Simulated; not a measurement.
## GaP (F-43m): ε∞ along the axis against strain, fitted and tested on a withheld row

System: GaP (F-43m), 1 P and 1 Ga in the cell. From the study “GaP (F-43m) under biaxial strain in the (001) plane”.

Method: DFT LDA, scalar-relativistic, plane waves, PAW; PAW set soft_1. Settings shared by all rows: cutoff 420 eV. The PAW files were made for PBE; the program adapts parts of them to the functional of the run, but their partial waves stay those of PBE, an approximation that was not tested in this session. Only the zone centre was solved, so an instability at another wavevector cannot show here.

Stress is positive in compression; energies are extrapolated to zero smearing, and E0 is that at rest; the axis is the normal of the plane; the edges not held and the atoms are relaxed in each cell.

The table, with one value held back:

```csv
strain (%),ε∞ along the axis
-4,11.104
-3,10.936
-2,10.802
-1,10.702
0,10.636
1,10.606
2,10.613
3,10.661
4,?
```

**Question.** What ε∞ along the axis should the row at strain = 4 % hold? Fit a suitable law to the other rows.

**Law.** No simple law fixes how ε∞ follows the strain; it is smooth while the state stays the same, so a cubic is fitted. In symbols, ε∞ = c0 + c1 x + c2 x² + c3 x³, x in %.

**Fit.** Least squares on 8 rows gives c0 = 10.6356, c1 = -0.047934, c2 = 0.018116 and c3 = 2.1212e-4.

```csv
strain (%),computed,fit,computed − fit
-4,11.104,11.1036,0.0004
-3,10.936,10.9367,-0.0007
-2,10.802,10.8022,-0.0002
-1,10.702,10.7014,0.0006
0,10.636,10.6356,0.0004
1,10.606,10.6060,0.0000
2,10.613,10.6139,-0.0009
3,10.661,10.6606,0.0004
```

At zero strain ε∞ changes by -0.451 % for each percent of strain.

**Prediction.** At strain = 4 % the law predicts 10.7473. The computed value is 10.754, 0.0067 above the prediction (0.1 % of it). The row lies beyond the fitted rows, so this is an extrapolation. The miss is 13 times the rms residual of the fit, 0.0005.

Wall times in the study that this comes from, which may hold more runs than are used here (LDA, GaP, 2 atoms, cutoff 420 eV), all on 4 threads of Intel Xeon 6975P-C (Granite Rapids), shared host:

| run | k-mesh | runs | wall time |
| --- | --- | --- | --- |
| cell relaxation | 8×8×8 | 1 | 2.4 s |
| cell relaxation | 12×12×12 | 9 | 1.4 to 8.4 s each |
| DFPT phonons | 12×12×12 | 9 | 17 to 61 s each |

[Logs are printed without paths, hosts, clocks, repeated set-up lines and the standing remarks that a program may print on its own settings, such as how far it seeks lower states.]

[Hosts, paths, dates, database ids (printed as entryN), source tags and the programs' standing remarks are cut or masked in the printed files.]
